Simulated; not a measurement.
**Bands by layer and vacuum level of the (001) face of hcp Be (8-atom slab)**

Wanted: the bands by layer, the work function or ionisation potential, and valence spectra of the (001) face of hcp Be (8-atom slab).

Method: DFT, PBEsol, plane-wave PAW, default files, scalar-relativistic.

### 1. The structure

Symmetry: P6_3/mmc, No. 194, hexagonal system. The conventional cell has a = 2.285 Å, b = 2.285 Å, c = 3.584 Å, α = 90.00°, β = 90.00°, γ = 120.00°. Nearest to Be lie 12 Be at 2.23 to 2.29 Å.

### 2. The crystal that the slab is cut from

The crystal itself, as given and without relaxation, is the reference for what the surface changes.

input.yaml reads:

```yaml
crystal:
  lattice:
    - [2.2853, 0.0, 0.0]
    - [-1.14265, 1.9791278553, 0.0]
    - [0.0, 0.0, 3.5842]
  atoms:
    - { symbol: Be, position: [0.6666666667, 0.3333333333, 0.75] }
    - { symbol: Be, position: [0.3333333333, 0.6666666667, 0.25] }
kpoints:
  mp_grid: { grid: [12, 12, 6] }
scf:
  occupations: { method: fermi_dirac, width: 0.05 }
  n_extra_bands: 4
hamiltonian:
  xc: pbesol
  pseudopotentials: { kind: paw }
output:
  forces: true
  stress: true
```

Run with:

```sh
$ dft run input.yaml --threads 4 --pin off --max-ram 10240MiB --backend cpu --events-out ev --progress --plain --runs-dir out
```

Numbers of over 12 decimals in the logs are rounded to 6 here.

What it wrote:

```text
scf.n_extra_bands = 4 over 2 filled bands (N_el = 4.0): the run solves 6 bands
Engine: dft, aarch64-unknown-linux-gnu
Pseudopotentials: kind: paw
Pseudopotential: Be, paw, valence charge 2, recommended cutoff 420 eV (normal), Be.paw
Functional definition: PBEsol
  exchange = pbesol_x
  correlation = pbesol_c
Crystal: 2 atoms, lattice volume = 16.211 Å³
Basis set: ecut = 420 eV, 311 PW (Γ), exchange–correlation on 32×32×48 points (8 copies of the dense FFT grid, shifted against one another)
Bands: 6, of which v1, the nominal top of the filled ones, is band 2 counted from 1 (1 counted from 0)
Symmetry: 24 space group operations
Space group: P63/mmc (ITA 194), of the structure as read, at distance tolerance 2.5e-5 Å
k-points: 76 of 864
Non-local potential: Be, projectors of the file, l = 0: 2, l = 1: 2, l = 2: 1
PAW form: soft (Blöchl's): semilocal exchange-correlation on the pseudo side does not see the compensation charge
PAW frozen core: Be, regenerated for the run's functional, and the local potential with it (the file was generated under x = pbe(κ = 0.804, μ = 0.219515), c = pbe(β = 0.066725))
PAW one-centre angular grid: Be, 110 points (default); XC on 64 Gauss nodes
Initial density: superposition of atomic densities (neutral atoms: chi_scale 0, normalization atom), corrected by the library's trained network
Initial wavefunctions: pseudopotential atomic-orbital guess
Functional: x = pbesol(κ = 0.804, μ = 0.123457), c = pbesol(β = 0.046)
SCF iter   1: F=—  HF=-180.697481 eV  |F-HF|=—  |Δ(HF+E_count)|=         —  Δρ=1.62e-3  dr2=3.33e-4  ethr=1.77e-3  ⟨swp⟩=5.4  Hψ=4104  notcnv=0
preconditioner: auto → none  [insulator: Δε(μ)=0.126 eV  Ē_g=12.665 eV  σ=0.050 eV  W_gap=0.55  n_scr=2 (ndim 8)  ℏωp=18.4 eV  f_vac=0.000  D(μ)=0.19/eV (n_scr^D=0)  ε∞_Penn≈3.1]
SCF iter   2: F=—  HF=-180.697384 eV  |F-HF|=—  |Δ(HF+E_count)|=   9.63e-5  Δρ=7.52e-4  dr2=6.96e-5  ethr=8.32e-6  ⟨swp⟩=1.2  Hψ=1084  notcnv=0
SCF iter   3: F=—  HF=-180.697405 eV  |F-HF|=—  |Δ(HF+E_count)|=   2.04e-5  Δρ=1.88e-5  dr2=2.75e-8  ethr=1.74e-6  ⟨swp⟩=1.0  Hψ=456  notcnv=0
iter 4 did not close the SCF: its close was put off for the readings that it lacked (scf_convergence_deferred on its scf_iter line)
SCF iter   4: F=-180.697405 eV  HF=-180.697405 eV  |F-HF|=5.57e-10  |Δ(HF+E_count)|=   1.12e-7  Δρ=3.75e-6  dr2=1.52e-9  ethr=6.87e-10  ⟨swp⟩=2.0  Hψ=614  notcnv=0
iter 5 did not close the SCF: its close was put off for the readings that it lacked (scf_convergence_deferred on its scf_iter line)
SCF iter   5: F=-180.697405 eV  HF=-180.697405 eV  |F-HF|=3.98e-13  |Δ(HF+E_count)|=  5.07e-10  Δρ=2.64e-7  dr2=4.55e-12  ethr=3.80e-11  ⟨swp⟩=1.0  Hψ=457  notcnv=0
SCF iter   6: F=-180.697405 eV  HF=-180.697405 eV  |F-HF|=0.00e0  |Δ(HF+E_count)|=  1.90e-12  Δρ=1.47e-8  dr2=1.62e-14  ethr=1.00e-12  ⟨swp⟩=1.0  Hψ=1140  notcnv=0
SCF 1 converged in 6 iterations: F = -180.697405 eV  dr2 = 1.62e-14
  greatest PAW one-centre occupation: 0.354 electrons in one spin orbital (limit 2), on the Be atom at site 1 (counted from 0), in its partial waves of l = 0
SCF converged after 6 iterations
Free energy (F): -180.697405 eV
Harris-Foulkes:  -180.697405 eV  (|F-HF|=0.00e0)
Internal energy: -180.695955 eV  (E = F + TS)
E sigma→0 (E₀):  -180.696680 eV
Entropy (-TS):   -0.001450 eV (-0.725 meV/atom)
Fermi energy:    8.297360 eV
--- Per-component energies (eV) ---
  E_band       = 11.559165
  E_kinetic    = 41.478989
  E_local      = 5.420895  (includes V_loc(G=0)·N_el)
  E_nonlocal   = 8.711693
  E_hartree    = 0.079168
  E_xc         = -39.194499
  E_vxc        = -41.527992  (∫ρ·V_xc dr)
  E_paw        = -114.416062  (= ΣΔE_a)
  E_vpaw       = -2.682757  (= ΣTr[D̂ρ^β])
  E_aug_tail   = -0.000001  (compensation charges beyond the density's cutoff)
  E_ewald      = -82.795202
  E_core_change = 0.019063  (= ΣΔE_core)
  E_smearing   = -0.001450  (= −TS)
  E_closure    = -0.000000  (closes the sum)
  Σ components = -180.697405   (vs F -180.697405, Δ=0.00e0)
--- Forces (eV/Å), atoms counted from 1 ---
  atom   1  Be    -0.00000000     0.00000000     0.00000000
  atom   2  Be    -0.00000000     0.00000000     0.00000000
  max |Σ_I F_I| component: 1.11e-16 eV/Å
--- Stress (GPa, compression-positive) ---
       -4.348613       0.000000       0.000000
       -0.000000      -4.348613       0.000000
        0.000000       0.000000      -3.243454
  P = ⅓ Tr σ = -3.9802 GPa (-39.802 kbar)
```

Wall time 0.31 s (4 threads of Arm Neoverse V2, shared host); peak memory 0.23 GiB; 0.7 s of CPU time.

This step gave:

| Property | Result |
| --- | --- |
| free energy | -180.6974 eV |
| energy at zero smearing | -180.6967 eV |
| smearing term TS | 0.001450 eV |
| Fermi energy | 8.297 eV |
| symmetry operations | 24 |
| pressure | -3.980 GPa |

At this lattice the functional leaves a pressure of -4.0 GPa, which narrows the bands against the functional's own equilibrium.

The run ends at a pressure of -3.98 GPa.

### 3. Relaxing the atoms

System of this step: Be. The cell holds 8 atoms: 8 Be. Its edges and angles: a = 2.285 Å, b = 2.285 Å, c = 26.545 Å, α = 90.0°, β = 90.0°, γ = 120.0°. It derives from Be. How the cell was made: stoichiometric; both faces alike. Regions: L1, 1 atom (1 Be); L2, 1 atom (1 Be); L3, 1 atom (1 Be); mid, 2 atoms (2 Be); rest, 3 atoms (3 Be). Vacuum lies along c.

The cut or typed positions aren't at rest, and spectra shift with geometry, so the relaxation comes first. 2 atoms are held to stand for the bulk.

input.yaml reads:

```yaml
crystal:
  lattice:
    - [2.2853, 0.0, 0.0]
    - [-1.14265, 1.9791278553, 0.0]
    - [0.0, 0.0, 26.5447]
  atoms:
    - { symbol: Be, position: [0.333333333, 0.666666667, 0.736293874] }
    - { symbol: Be, position: [0.666666667, 0.333333333, 0.668781339] }
    - { symbol: Be, position: [0.333333333, 0.666666667, 0.601268803] }
    - { symbol: Be, position: [0.666666667, 0.333333333, 0.533756268] }
    - { symbol: Be, position: [0.333333333, 0.666666667, 0.466243732] }
    - { symbol: Be, position: [0.666666667, 0.333333333, 0.398731197] }
    - { symbol: Be, position: [0.333333333, 0.666666667, 0.331218661] }
    - { symbol: Be, position: [0.666666667, 0.333333333, 0.263706126] }
kpoints:
  mp_grid: { grid: [18, 18, 1] }
scf:
  occupations: { method: fermi_dirac, width: 0.05 }
  n_extra_bands: 8
hamiltonian:
  xc: pbesol
  pseudopotentials: { kind: paw }
output:
  forces: true
  write_potential: true
  volumetric_format: []
relax:
  f_tol: 0.03
  max_steps: 45
  constraints: [{ sites: [3, 4] }]
```

What it wrote:

```text
[...]
Crystal: 8 atoms, lattice volume = 120.059 Å³
Basis set: ecut = 420 eV, 2333 PW (Γ), exchange–correlation on 32×32×360 points (8 copies of the dense FFT grid, shifted against one another)
Bands: 16, of which v1, the nominal top of the filled ones, is band 8 counted from 1 (7 counted from 0)
Symmetry: 12 space group operations
[...]
k-points: 37 of 324
[...]
SCF iter   1: F=—  HF=-721.676214 eV  |F-HF|=—  |Δ(HF+E_count)|=         —  Δρ=2.27e-3  dr2=2.65e-2  ethr=1.77e-3  ⟨swp⟩=11.2  Hψ=5978  notcnv=0  defer=19
[...]
SCF iter   6: F=-721.674382 eV  HF=-721.674382 eV  |F-HF|=2.59e-8  |Δ(HF+E_count)|=   6.77e-7  Δρ=5.42e-6  dr2=5.10e-8  ethr=3.31e-8  ⟨swp⟩=10.1  Hψ=4179  notcnv=0
SCF 1 converged in 6 iterations: F = -721.674382 eV  dr2 = 5.10e-8
[...]
relax step   1: F+E_penalty+E_count = -721.67438186 eV  Δ(F+E_penalty+E_count) = +0.000e0 eV  max|allowed force component| = 9.114e-2 eV/Å  Δτ_max = 0.0000 Å  (6 SCF iters, dr2 threshold 2.25e-5 eV, accepted)
[...]
iter 1 solved again at ethr=1.95e-5 eV; its pass at ethr=3.10e-3 eV (dr2=3.12e-3 eV) is discarded
[...]
SCF iter   5: F=-721.675653 eV  HF=-721.675653 eV  |F-HF|=7.79e-9  |Δ(HF+E_count)|=   5.84e-8  Δρ=2.44e-6  dr2=4.06e-8  ethr=6.25e-10  ⟨swp⟩=9.6  Hψ=3877  notcnv=0
SCF 2 converged in 5 iterations: F = -721.675653 eV  dr2 = 4.06e-8
relax step   2: F+E_penalty+E_count = -721.67565285 eV  Δ(F+E_penalty+E_count) = -1.271e-3 eV  max|allowed force component| = 4.187e-2 eV/Å  Δτ_max = 0.0067 Å  (5 SCF iters, accepted)
SCF iter   1: F=—  HF=-721.676522 eV  |F-HF|=—  |Δ(HF+E_count)|=         —  Δρ=6.04e-4  dr2=2.62e-3  ethr=1.95e-4  ⟨swp⟩=3.0  Hψ=1716  notcnv=0  defer=67
[...]
SCF iter   6: F=-721.676054 eV  HF=-721.676054 eV  |F-HF|=1.32e-8  |Δ(HF+E_count)|=   4.31e-8  Δρ=1.44e-6  dr2=2.26e-8  ethr=6.25e-10  ⟨swp⟩=10.2  Hψ=3388  notcnv=0
SCF 3 converged in 6 iterations: F = -721.676054 eV  dr2 = 2.26e-8
[...]
relax step   3: F+E_penalty+E_count = -721.67605355 eV  Δ(F+E_penalty+E_count) = -4.007e-4 eV  max|allowed force component| = 1.077e-3 eV/Å  Δτ_max = 0.0076 Å  (6 SCF iters, accepted)
NSCF: frozen V_eff on 37 k-points
the band table was solved once a step of the walk had ended and its energy, with any forces and stress, was formed, with the checks that follow a solve (5961 applications of the Hamiltonian). They found nothing against the state; the energy, forces and stress were not computed again (output.eigenvalues in the input reference)
WARN: The output density's exchange-correlation potential varies sharply where the density is thin. Do not read a vacuum level from v_tot or v_xc, or from such a field of the output density. On a cell that repeats whose density bears no net charge and no dipole along the vacuum's axis use v_es (v_loc + v_h of the components); under efield.dipole_correction with no amplitude use v_es + v_field, which holds any externa [...]
SCF converged after 6 iterations
Free energy (F): -721.676054 eV
[...]
Internal energy: -721.662402 eV  (E = F + TS)
E sigma→0 (E₀):  -721.669228 eV
Entropy (-TS):   -0.013651 eV (-1.706 meV/atom)
Fermi energy:    1.563061 eV
[...]
--- Forces (eV/Å), atoms counted from 1 ---
  atom   1  Be    -0.00000000    -0.00000000     0.00078095
  atom   2  Be    -0.00000000     0.00000000    -0.00107676
  atom   3  Be     0.00000000    -0.00000000    -0.00060501
  atom   4  Be    -0.00000000     0.00000000    -0.02461459
  atom   5  Be    -0.00000000    -0.00000000     0.02461459
  atom   6  Be     0.00000000     0.00000000     0.00060501
  atom   7  Be     0.00000000    -0.00000000     0.00107676
  atom   8  Be     0.00000000     0.00000000    -0.00078095
  max |Σ_I F_I| component: 1.11e-16 eV/Å
--- Band table (eV; the first three rows and the last of 37) ---
  k-point 0: bands = [... 4 lower, -6.0434, -4.7842, -3.4640, -1.0360, -0.8393, 3.9575, 5.5946, 6.5236, ... 4 higher]
  k-point 1: bands = [... 4 lower, -5.9528, -4.6910, -3.3636, -0.9387, -0.7342, 3.9987, 5.6636, 6.6235, ... 4 higher]
  k-point 2: bands = [... 4 lower, -5.6819, -4.4124, -3.0642, -0.6495, -0.4199, 4.1177, 5.8597, 6.9179, ... 4 higher]
  k-point 36: bands = [... 4 lower, 0.7952, 0.7952, 1.0734, 1.1190, 1.1190, 2.1229, 2.4323, 2.4323, ... 4 higher]
--- Relaxed structure (3 steps of the walk, 3 accepted, 0 SCFs on fresh bases) ---
  F+E_penalty+E_count = -721.67605355 eV   max|allowed force component| = 1.077e-3 eV/Å
  atoms:
    - { symbol: Be, position: [0.333333, 0.666667, 0.736726] }
    - { symbol: Be, position: [0.666667, 0.333333, 0.668406] }
    - { symbol: Be, position: [0.333333, 0.666667, 0.601097] }
    - { symbol: Be, position: [0.666667, 0.333333, 0.533756268] }
    - { symbol: Be, position: [0.333333, 0.666667, 0.466244] }
    - { symbol: Be, position: [0.666667, 0.333333, 0.398903] }
    - { symbol: Be, position: [0.333333, 0.666667, 0.331594] }
    - { symbol: Be, position: [0.666667, 0.333333, 0.263274] }
```

Run time: 3.6 s. Hardware: 4 threads; peak memory 0.39 GiB.

Step by step:

```tsv
step	energy less that of the first step (eV)	largest force component (eV/Å)
1	0.0000	0.0911
2	-0.0013	0.0419
3	-0.0017	0.0011
```

The run keeps the 12 symmetry operations that it works with, so distortions that break them were not tested.

The atoms that moved most (Å):

```tsv
atom	dx	dy	dz	length
Be1	0.000	0.000	0.011	0.011
Be8	0.000	0.000	-0.011	0.011
Be2	0.000	0.000	-0.010	0.010
Be7	0.000	0.000	0.010	0.010
```

This step gave:

| Item | Value |
| --- | --- |
| free energy | -721.6761 eV |
| energy at zero smearing | -721.6692 eV |
| smearing term TS | 0.01365 eV |
| Fermi energy | 1.563 eV |
| symmetry operations | 12 |
| work function, upper face | 5.426 eV |
| work function, lower face | 5.426 eV |

The relaxation ends 0.2 meV an atom lower, with a largest force component of 0.0011 eV/Å on the free atoms.

(Continued in part 2 of 2.)

[Logs are printed without paths, hosts, clocks, repeated set-up lines and the standing remarks that a program may print on its own settings, such as how far it seeks lower states.]

[Hosts, paths, dates, database ids (printed as entryN), source tags and the programs' standing remarks are cut or masked in the printed files.]

[Maps of the electrostatic potential energy from the program leave out the sawtooth potential of an applied field or a dipole correction, so their vacuum need not be flat; work functions include it.]
